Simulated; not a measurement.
## Angle-resolved view of monolayer T-TiTe2

How far below the vacuum do the levels of monolayer T-TiTe2 lie, and where along the normal do they sit?

From the literature, measured:
- Band energy, conduction band minimum at M against Fermi level: -0.08 eV (ARPES, 21.2 eV photons; MBE-grown single layer, measured above the CDW transition; Relative to Fermi level, so depends on doping and substrate charge transfer; telluride end of the alloy series). “Controlling the Charge Density Wave Transition in Single-Layer TiTe2xSe2(1–x) Alloys by Band Gap Engineering”, 2023, pmc:10786161.

Program: an electronic-structure code. Level of theory: DFT, PBEsol, plane-wave PAW, default files, scalar-relativistic, in the first sound run; inputs show where later runs differ. Results are calculated unless marked as measured.

**1. The structure**

Symmetry: P-3m1, No. 164, trigonal system. The conventional cell has a = 3.777 Å, b = 3.777 Å, c = 6.498 Å, α = 90.00°, β = 90.00°, γ = 120.00°. Nearest to Te lie 3 Ti at 2.77 Å. Nearest to Ti lie 6 Te at 2.77 Å. Farther neighbours and most contacts between anions are not listed.

**2. The crystal that the slab is cut from**

The crystal itself, as given and without relaxation, is the reference for what the surface changes.

input.yaml

```yaml
crystal:
  lattice:
    - [3.777, 0.0, 0.0]
    - [-1.8885, 3.2709779501, 0.0]
    - [0.0, 0.0, 6.498]
  atoms:
    - { symbol: Te, position: [0.3333333333, 0.6666666667, 0.7372] }
    - { symbol: Te, position: [0.6666666667, 0.3333333333, 0.2628] }
    - { symbol: Ti, position: [0.0, 0.0, 0.0] }
kpoints:
  mp_grid: { grid: [12, 12, 4] }
scf:
  occupations: { method: fermi_dirac, width: 0.02 }
  n_extra_bands: 12
hamiltonian:
  xc: pbesol
  pseudopotentials: { kind: paw }
output:
  forces: true
  stress: true
  efg: { contact_densities: true }
  dos:
    projected: true
    de: 0.05
    e_range: [-30, 12]
    nscf_kmesh: { grid: [12, 12, 6] }
```

The run is started by

```console
> dft run input.yaml --threads 2 --pin off --max-ram 4096MiB --backend cpu --events-out ev --progress --plain --runs-dir out
```

Numbers of over 12 decimals in the logs are rounded to 6 here.

The program printed:

```text
scf.n_extra_bands = 12 over 22 filled bands (N_el = 44.0): the run solves 34 bands
Te: output.efg is read without spin–orbit coupling, which moves field gradients at and beside such atoms by some per cent and up to a factor of two; PAW files take it under magnetization.noncollinear and magnetization.spin_orbit
Engine: dft, x86_64-unknown-linux-gnu
Pseudopotentials: kind: paw
Pseudopotential: Te, paw, valence charge 16, recommended cutoff 420 eV (normal), Te.paw
Pseudopotential: Ti, paw, valence charge 12, recommended cutoff 420 eV (normal), Ti.paw
Functional definition: PBEsol
  exchange = pbesol_x
  correlation = pbesol_c
Crystal: 3 atoms, lattice volume = 80.279 Å³
Basis set: ecut = 420 eV, 1581 PW (Γ), exchange–correlation on 54×54×90 points (8 copies of the dense FFT grid, shifted against one another)
Bands: 34, of which v1, the nominal top of the filled ones, is band 22 counted from 1 (21 counted from 0)
Symmetry: 12 space group operations
Space group: P-3m1 (ITA 164), of the structure as read, at distance tolerance 4.3e-5 Å
k-points: 69 of 576
Non-local potential: Te, projectors of the file, l = 0: 2, l = 1: 2, l = 2: 2, l = 3: 2
Non-local potential: Ti, projectors of the file, l = 0: 3, l = 1: 2, l = 2: 3, l = 3: 1
PAW form: soft (Blöchl's): semilocal exchange-correlation on the pseudo side does not see the compensation charge
PAW frozen core: Te, regenerated for the run's functional, and the local potential with it (the file was generated under x = pbe(κ = 0.804, μ = 0.219515), c = pbe(β = 0.066725))
PAW frozen core: Ti, regenerated for the run's functional, and the local potential with it (the file was generated under x = pbe(κ = 0.804, μ = 0.219515), c = pbe(β = 0.066725))
PAW one-centre angular grid: Te, 590 points (default); XC on 64 Gauss nodes
PAW one-centre angular grid: Ti, 590 points (default); XC on 64 Gauss nodes
Initial density: superposition of atomic densities (neutral atoms: chi_scale 0, normalization atom), corrected by the library's trained network
Initial wavefunctions: pseudopotential atomic-orbital guess
Functional: x = pbesol(κ = 0.804, μ = 0.123457), c = pbesol(β = 0.046)
SCF iter   1: F=—  HF=-16279.064459 eV  |F-HF|=—  |Δ(HF+E_count)|=         —  Δρ=6.68e-3  dr2=5.41e-2  ethr=1.77e-3  ⟨swp⟩=6.2  Hψ=11026  notcnv=0  defer=52
preconditioner: auto → LDOS  [metal: Δε(μ)=0.034 eV  Ē_g=9.893 eV  σ=0.020 eV  W_gap=0.37  n_scr=22 (ndim 8)  ℏωp=16.6 eV  f_vac=0.014  D(μ)=1.85/eV (n_scr^D=10)  β→1.0]
SCF iter   2: F=—  HF=-16279.059766 eV  |F-HF|=—  |Δ(HF+E_count)|=   4.69e-3  Δρ=4.84e-3  dr2=2.88e-2  ethr=1.23e-4  ⟨swp⟩=2.8  Hψ=4321  notcnv=0  defer=434
SCF iter   3: F=—  HF=-16279.056589 eV  |F-HF|=—  |Δ(HF+E_count)|=   3.18e-3  Δρ=6.20e-4  dr2=4.70e-4  ethr=6.54e-5  ⟨swp⟩=2.0  Hψ=2390  notcnv=0  defer=434
SCF iter   4: F=—  HF=-16279.056591 eV  |F-HF|=—  |Δ(HF+E_count)|=   1.72e-6  Δρ=1.73e-4  dr2=3.84e-5  ethr=1.07e-6  ⟨swp⟩=2.2  Hψ=2598  notcnv=0  defer=434
SCF iter   5: F=—  HF=-16279.056560 eV  |F-HF|=—  |Δ(HF+E_count)|=   3.07e-5  Δρ=5.49e-5  dr2=4.45e-6  ethr=8.72e-8  ⟨swp⟩=2.0  Hψ=3305  notcnv=0  defer=434
SCF iter   6: F=—  HF=-16279.056559 eV  |F-HF|=—  |Δ(HF+E_count)|=   9.53e-7  Δρ=1.51e-5  dr2=1.34e-7  ethr=1.01e-8  ⟨swp⟩=2.2  Hψ=3145  notcnv=0  defer=434
SCF iter   7: F=-16279.056559 eV  HF=-16279.056559 eV  |F-HF|=1.62e-9  |Δ(HF+E_count)|=   8.08e-9  Δρ=2.53e-6  dr2=2.53e-9  ethr=2.27e-10  ⟨swp⟩=10.5  Hψ=12338  notcnv=0
SCF 1 converged in 7 iterations: F = -16279.056559 eV  dr2 = 2.53e-9
  greatest PAW one-centre occupation: 0.999 electrons in one spin orbital (limit 2), on the Ti atom at site 2 (counted from 0), in its partial waves of l = 0
NSCF: frozen V_eff on 100 k-points
SCF converged after 7 iterations
Free energy (F): -16279.056559 eV
Harris-Foulkes:  -16279.056559 eV  (|F-HF|=1.62e-9)
Internal energy: -16279.054435 eV  (E = F + TS)
E sigma→0 (E₀):  -16279.055497 eV
Entropy (-TS):   -0.002124 eV (-0.708 meV/atom)
Fermi energy:    10.182793 eV
--- Per-component energies (eV) ---
  E_band       = -672.096466
  E_kinetic    = 633.354507
  E_local      = -3439.000470  (includes V_loc(G=0)·N_el)
  E_nonlocal   = -605.901918
  E_hartree    = 2000.661376
  E_xc         = -343.885221
  E_vxc        = -330.465855  (∫ρ·V_xc dr)
  E_paw        = -10192.229801  (= ΣΔE_a)
  E_vpaw       = -931.405527  (= ΣTr[D̂ρ^β])
  E_aug_tail   = -0.000232  (compensation charges beyond the density's cutoff)
  E_ewald      = -4332.941691
  E_core_change = 0.889015  (= ΣΔE_core)
  E_smearing   = -0.002124  (= −TS)
  E_closure    = 0.000000  (closes the sum)
  Σ components = -16279.056559   (vs F -16279.056559, Δ=0.00e0)
--- Forces (eV/Å), atoms counted from 1 ---
  atom   1  Te     0.00000000    -0.00000000     0.12041611
  atom   2  Te    -0.00000000     0.00000000    -0.12041611
  atom   3  Ti     0.00000000     0.00000000     0.00000000
  max |Σ_I F_I| component: 2.31e-18 eV/Å
--- Stress (GPa, compression-positive) ---
       -2.553988      -0.000000      -0.000000
        0.000000      -2.553988       0.000000
       -0.000000       0.000000      -1.814594
  P = ⅓ Tr σ = -2.3075 GPa (-23.075 kbar)
--- PAW observables at the nuclei: V_zz in 10²¹ V/m², potentials from the cell's mean, atoms counted from 1 ---
  atom   1  Te V_zz =    -5.220512   η = 0.0000   by run symmetry: allowed
            electrostatic potential = -8649.019594 V   contact ρ = 1466658.782790 e/Å³
  atom   2  Te V_zz =    -5.220512   η = 0.0000   by run symmetry: allowed
            electrostatic potential = -8649.019594 V   contact ρ = 1466658.782790 e/Å³
  atom   3  Ti V_zz =    -2.819509   η = 0.0000   by run symmetry: allowed
            electrostatic potential = -2528.279152 V   contact ρ = 56636.405707 e/Å³
--- Band table (eV; the first three rows and the last of 69) ---
  k-point 0: bands = [... 18 lower, 8.4638, 10.4643, 10.5284, 10.5284, 10.7120, 11.2089, 11.2089, 13.2076, ... 8 higher]
  k-point 1: bands = [... 18 lower, 8.4990, 9.1003, 10.5223, 10.5223, 11.0413, 11.0413, 11.0714, 13.4301, ... 8 higher]
  k-point 2: bands = [... 18 lower, 8.5364, 8.5364, 10.5171, 10.5171, 10.8909, 10.8909, 11.1422, 13.6420, ... 8 higher]
  k-point 68: bands = [... 18 lower, 6.4327, 6.8970, 8.4377, 8.4377, 11.1023, 11.1165, 11.1165, 13.1461, ... 8 higher]
```

Run time: 25 s. Hardware: 2 threads of AMD EPYC 7R43, shared host; peak memory 0.56 GiB; 47 s of CPU time.

Numbers from this step:

| Property | Result |
| --- | --- |
| free energy | -16279.0566 eV |
| energy at zero smearing | -16279.0555 eV |
| smearing term TS | 0.002124 eV |
| Fermi energy | 10.18 eV |
| symmetry operations | 12 |
| pressure | -2.308 GPa |
| zero of energy | Fermi level |
| share of occupied states in no projected shell | 0.0119 of the occupied states in the window |
| DOS at the Fermi level | 1.357 states/eV/cell |

This run's widths, added to any smearing of the DOS itself: Gaussian 0.15 eV, Lorentzian 0.1 eV plus 0.05 an eV of depth. Intensity against binding energy, zero at the Fermi level; values in % of the maximum within 13 eV:

| binding energy (eV) | 21.2 eV | 40.8 eV | 150 eV | 1486.7 eV | 5414.7 eV |
| --- | --- | --- | --- | --- | --- |
| -1 | 0.990 | 0.903 | 0.927 | 1.22 | 0.888 |
| 0 | 16.5 | 22.1 | 22.0 | 10.1 | 6.29 |
| 1 | 48.0 | 39.8 | 40.0 | 57.4 | 40.4 |
| 2 | 88.4 | 84.8 | 84.9 | 92.6 | 64.1 |
| 3 | 41.7 | 28.2 | 28.9 | 59.3 | 42.8 |
| 4 | 46.6 | 26.4 | 27.3 | 72.4 | 52.7 |
| 5 | 13.4 | 7.76 | 8.19 | 21.4 | 15.6 |
| 6 | 1.55 | 1.02 | 1.17 | 2.96 | 2.34 |
| 7 | 0.722 | 0.552 | 0.759 | 2.09 | 1.83 |
| 8 | 0.499 | 0.477 | 0.844 | 2.64 | 2.51 |
| 9 | 0.543 | 0.718 | 1.61 | 5.50 | 5.47 |
| 10 | 1.93 | 3.34 | 8.33 | 29.1 | 29.5 |
| 11 | 4.11 | 7.56 | 21.1 | 79.1 | 80.0 |
| 12 | - | 1.80 | 5.97 | 24.2 | 24.1 |
| 13 | - | 0.459 | 1.31 | 5.02 | 5.00 |

Maxima picked by a test of local sharpness, so broad peaks and shoulders can be missing; peaks within 0.45 eV of a curve's cut are left out. Valence peaks, by row:

| photon energy (eV) | binding energy (eV) | height (% of the maximum within 13 eV) | main shell | its share (%) |
| --- | --- | --- | --- | --- |
| 21.2 | 10.6 | 6.013 | Ti 3d | 65.35 |
| 21.2 | 4.15 | 49.17 | Te 5p | 79.6 |
| 21.2 | 1.75 | 100 | Ti 3d | 50.46 |
| 40.8 | 10.6 | 10.7 | Ti 3d | 64.58 |
| 40.8 | 4.1 | 27.2 | Ti 3d | 63.18 |
| 40.8 | 1.75 | 100 | Ti 3d | 87.54 |
| 40.8 | 0.1 | 29.17 | Ti 3d | 94.53 |
| 150 | 10.65 | 27.56 | Te 5s | 73.04 |
| 150 | 4.1 | 28.24 | Ti 3d | 60.16 |
| 150 | 1.75 | 100 | Ti 3d | 86.52 |
| 150 | 0.1 | 29.03 | Ti 3d | 93.88 |
| 1487 | 10.65 | 98.45 | Te 5s | 96.08 |
| 1487 | 4.15 | 77.27 | Te 5p | 90.93 |
| 1487 | 1.75 | 100 | Te 5p | 88.71 |
| 5415 | 10.65 | 100 | Te 5s | 97.66 |
| 5415 | 4.15 | 56.16 | Te 5p | 90.88 |
| 5415 | 1.8 | 68.78 | Te 5p | 93.74 |

The spectra weight each projected shell by its atomic cross section (Dirac–Hartree–Slater) and angular factor, for unpolarised light with the analyser at 54.7° from the beam. Broadening, on top of any smearing of the DOS itself: a Gaussian of 0.15 eV and a Lorentzian of 0.1 eV plus 0.05 times the binding energy (full widths), Fermi edge at 300 K. Curves are cut 10 eV under the photon energy, above any shell that the free atom's threshold puts out of reach, or at the lower edge of the window: 11.2 eV at 21.2 eV, 13.9 eV at 40.8 eV, 13.9 eV at 150 eV, 13.9 eV at 1486.7 eV and 13.9 eV at 5414.7 eV. Dipole terms alone, which is rough above 3 keV; no background, satellites or final-state effects.

Share of each shell in the spectrum's area (%), by photon energy:

| shell | 21.2 eV | 40.8 eV | 150 eV | 1486.7 eV | 5414.7 eV |
| --- | --- | --- | --- | --- | --- |
| Te 5s | 0.5 | 2.7 | 14.1 | 34.9 | 44.4 |
| Te 5p | 61.0 | 18.0 | 16.1 | 60.3 | 54.0 |
| Ti 4s | 0.2 | 0.5 | 1.1 | 1.6 | 1.3 |
| Ti 3d | 38.3 | 78.8 | 68.5 | 3.0 | 0.2 |

Cross sections used, in Mb an electron:

| shell | 21.2 eV | 40.8 eV | 150 eV | 1486.7 eV | 5414.7 eV |
| --- | --- | --- | --- | --- | --- |
| Te 5s | 0.034 | 0.053 | 0.027 | 8.4e-4 | 7.4e-5 |
| Te 5p | 1.4 | 0.15 | 0.013 | 6.2e-4 | 3.9e-5 |
| Ti 4s | 0.081 | 0.061 | 0.013 | 2.3e-4 | 1.3e-5 |
| Ti 3d | 2.5 | 2.0 | 0.16 | 9.2e-5 | 4.4e-7 |

At the Fermi level the DOS is 1.36 states/eV a cell, and on the broadened curves Ti 3d holds 71 % of the total there.

**3. Relaxation**

System of this step: TiTe2. The cell holds 3 atoms: 2 Te and 1 Ti. Cell: a = 3.777 Å, b = 3.777 Å, c = 18.415 Å, α = 90.0°, β = 90.0°, γ = 120.0°. It derives from TiTe2. How the cell was made: sheets cut from a layered crystal; 1 sheet. Regions: L1, 1 atom (1 Te); L2, 1 atom (1 Ti); L3, 1 atom (1 Te). Vacuum lies along c.

Levels and vacuum steps follow bond lengths, so the atoms are relaxed first. A dispersion term is on.

input.yaml

```yaml
crystal:
  lattice:
    - [3.777, 0.0, 0.0]
    - [-1.8885, 3.27097795, 0.0]
    - [0.0, 0.0, 18.4153488]
  atoms:
    - { symbol: Te, position: [0.666666667, 0.333333333, 0.592731037] }
    - { symbol: Ti, position: [0.0, 0.0, 0.5] }
    - { symbol: Te, position: [0.333333333, 0.666666667, 0.407268963] }
kpoints:
  mp_grid: { grid: [6, 6, 1] }
scf:
  occupations: { method: fermi_dirac, width: 0.02 }
  n_extra_bands: 8
hamiltonian:
  xc: pbesol
  pseudopotentials: { kind: paw }
  dispersion: d3bj
output:
  forces: true
  write_potential: true
  volumetric_format: []
relax:
  f_tol: 0.03
  max_steps: 45
```

The program printed:

```text
[...]
Crystal: 3 atoms, lattice volume = 227.512 Å³
Basis set: ecut = 420 eV, 4441 PW (Γ), exchange–correlation on 54×54×250 points (8 copies of the dense FFT grid, shifted against one another)
Bands: 30, of which v1, the nominal top of the filled ones, is band 22 counted from 1 (21 counted from 0)
Symmetry: 12 space group operations
[...]
k-points: 7 of 36
[...]
SCF iter   1: F=—  HF=-16279.775245 eV  |F-HF|=—  |Δ(HF+E_count)|=         —  Δρ=5.47e-3  dr2=1.21e-1  ethr=1.77e-3  ⟨swp⟩=9.3  Hψ=1081  notcnv=0
[...]
SCF iter   6: F=-16279.761877 eV  HF=-16279.761878 eV  |F-HF|=7.48e-7  |Δ(HF+E_count)|=   3.24e-8  Δρ=2.56e-5  dr2=1.80e-6  ethr=3.23e-8  ⟨swp⟩=9.6  Hψ=1500  notcnv=0
SCF 1 converged in 6 iterations: F = -16279.761877 eV  dr2 = 1.80e-6
[...]
relax step   1: F+E_penalty+E_count = -16279.76187686 eV  Δ(F+E_penalty+E_count) = +0.000e0 eV  max|allowed force component| = 2.285e-1 eV/Å  Δτ_max = 0.0000 Å  (6 SCF iters, dr2 threshold 2.25e-5 eV, accepted)
[...]
iter 1 solved again at ethr=1.16e-4 eV; its pass at ethr=3.10e-3 eV (dr2=5.09e-2 eV) is discarded
[...]
SCF iter   5: F=-16279.750791 eV  HF=-16279.750789 eV  |F-HF|=1.25e-6  |Δ(HF+E_count)|=   7.27e-6  Δρ=3.62e-5  dr2=2.12e-6  ethr=7.42e-9  ⟨swp⟩=10.1  Hψ=1518  notcnv=0
SCF 2 converged in 5 iterations: F = -16279.750791 eV  dr2 = 2.12e-6
relax step   2: F+E_penalty+E_count = -16279.75079053 eV  Δ(F+E_penalty+E_count) = +1.109e-2 eV  max|allowed force component| = 3.991e-1 eV/Å  Δτ_max = 0.0692 Å  (5 SCF iters, dr2 threshold 3.26e-6 eV, rejected (line search))
SCF iter   1: F=—  HF=-16279.770328 eV  |F-HF|=—  |Δ(HF+E_count)|=         —  Δρ=2.16e-3  dr2=2.55e-2  ethr=5.20e-4  ⟨swp⟩=4.0  Hψ=506  notcnv=0  defer=21
[...]
SCF iter   6: F=-16279.767841 eV  HF=-16279.767841 eV  |F-HF|=1.33e-7  |Δ(HF+E_count)|=   7.92e-7  Δρ=5.43e-6  dr2=4.11e-8  ethr=2.27e-10  ⟨swp⟩=8.0  Hψ=1352  notcnv=0
SCF 3 converged in 6 iterations: F = -16279.767841 eV  dr2 = 4.11e-8
relax step   3: F+E_penalty+E_count = -16279.76784085 eV  Δ(F+E_penalty+E_count) = -5.964e-3 eV  max|allowed force component| = 1.219e-2 eV/Å  Δτ_max = 0.0247 Å  (6 SCF iters, accepted)
NSCF: frozen V_eff on 7 k-points
the band table was solved once a step of the walk had ended and its energy, with any forces and stress, was formed, with the checks that follow a solve (1434 applications of the Hamiltonian). They found nothing against the state; the energy, forces and stress were not computed again (output.eigenvalues in the input reference)
WARN: The input density's exchange-correlation potential varies sharply where the density is thin. Do not read a vacuum level from v_tot or v_xc, or from such a field of the output density. On a cell that repeats whose density bears no net charge and no dipole along the vacuum's axis use v_es (v_loc + v_h of the components); under efield.dipole_correction with no amplitude use v_es + v_field, which holds any external [...]
SCF converged after 6 iterations
Free energy (F): -16279.767841 eV
[...]
Internal energy: -16279.765346 eV  (E = F + TS)
E sigma→0 (E₀):  -16279.766593 eV
Entropy (-TS):   -0.002495 eV (-0.832 meV/atom)
Fermi energy:    0.257646 eV
[...]
--- Forces (eV/Å), atoms counted from 1 ---
  atom   1  Te     0.00000000     0.00000000    -0.01219043
  atom   2  Ti     0.00000000     0.00000000     0.00000000
  atom   3  Te     0.00000000    -0.00000000     0.01219043
  max |Σ_I F_I| component: 2.63e-31 eV/Å
--- Band table (eV; the first three rows and the last of 7) ---
  k-point 0: bands = [... 18 lower, -1.3045, -0.8897, 0.7009, 0.7009, 0.9003, 1.4136, 1.4136, 3.8193, ... 4 higher]
  k-point 1: bands = [... 18 lower, -1.2659, -0.8902, -0.4024, 0.0767, 0.6892, 1.5901, 1.7476, 2.7405, ... 4 higher]
  k-point 2: bands = [... 18 lower, -2.4828, -1.3580, -0.8853, -0.3721, 0.3527, 1.6047, 1.7353, 2.9980, ... 4 higher]
  k-point 6: bands = [... 18 lower, -3.3262, -2.2943, -1.5456, -1.5456, 1.2546, 1.5593, 1.5593, 2.8265, ... 4 higher]
--- Relaxed structure (3 steps of the walk, 2 accepted, 0 SCFs on fresh bases) ---
  F+E_penalty+E_count = -16279.76784085 eV   max|allowed force component| = 1.219e-2 eV/Å
  atoms:
    - { symbol: Te, position: [0.666667, 0.333333, 0.591392] }
    - { symbol: Ti, position: [0, 0, 0.500000] }
    - { symbol: Te, position: [0.333333, 0.666667, 0.408608] }
```

Run time: 9.7 s. Hardware: 2 threads; peak memory 0.54 GiB; 18 s of CPU time.

Relaxation path:

| step | energy less that of the first step (eV) | largest force component (eV/Å) |
| --- | --- | --- |
| 1 | 0.0000 | 0.2285 |
| 2 | 0.0111 | 0.3991 |
| 3 | -0.0060 | 0.0122 |

Relaxation step 2 was tried and not accepted.

The run keeps the 12 symmetry operations that it works with, so distortions that break them were not tested.

The atoms that moved most (Å):

| atom | dx | dy | dz | length |
| --- | --- | --- | --- | --- |
| Te1 | 0.000 | 0.000 | -0.025 | 0.025 |
| Te3 | 0.000 | 0.000 | 0.025 | 0.025 |

The relaxed structure:

```xyz
3
Lattice="3.7770 0.0000 0.0000 -1.8885 3.2710 0.0000 0.0000 0.0000 18.4153" Properties=species:S:1:pos:R:3
Te    1.8885    1.0903   10.8907
Ti    0.0000    0.0000    9.2077
Te    0.0000    2.1807    7.5247
```

This step gave:

```yaml
free_energy: -16279.7678 eV
energy_at_zero_smearing: -16279.7666 eV
smearing_term_ts: 0.002495 eV
fermi_energy: 0.2576 eV
work_function_upper_face: 5.041 eV
work_function_lower_face: 5.041 eV
```

The relaxation ends 2.0 meV an atom lower, with a largest force component of 0.012 eV/Å.

(Continued in part 2 of 3.)

[Logs are printed without paths, hosts, clocks, repeated set-up lines and the standing remarks that a program may print on its own settings, such as how far it seeks lower states.]

[Hosts, paths, dates, database ids (printed as entryN), source tags and the programs' standing remarks are cut or masked in the printed files.]

[Maps of the electrostatic potential energy from the program leave out the sawtooth potential of an applied field or a dipole correction, so their vacuum need not be flat; work functions include it.]
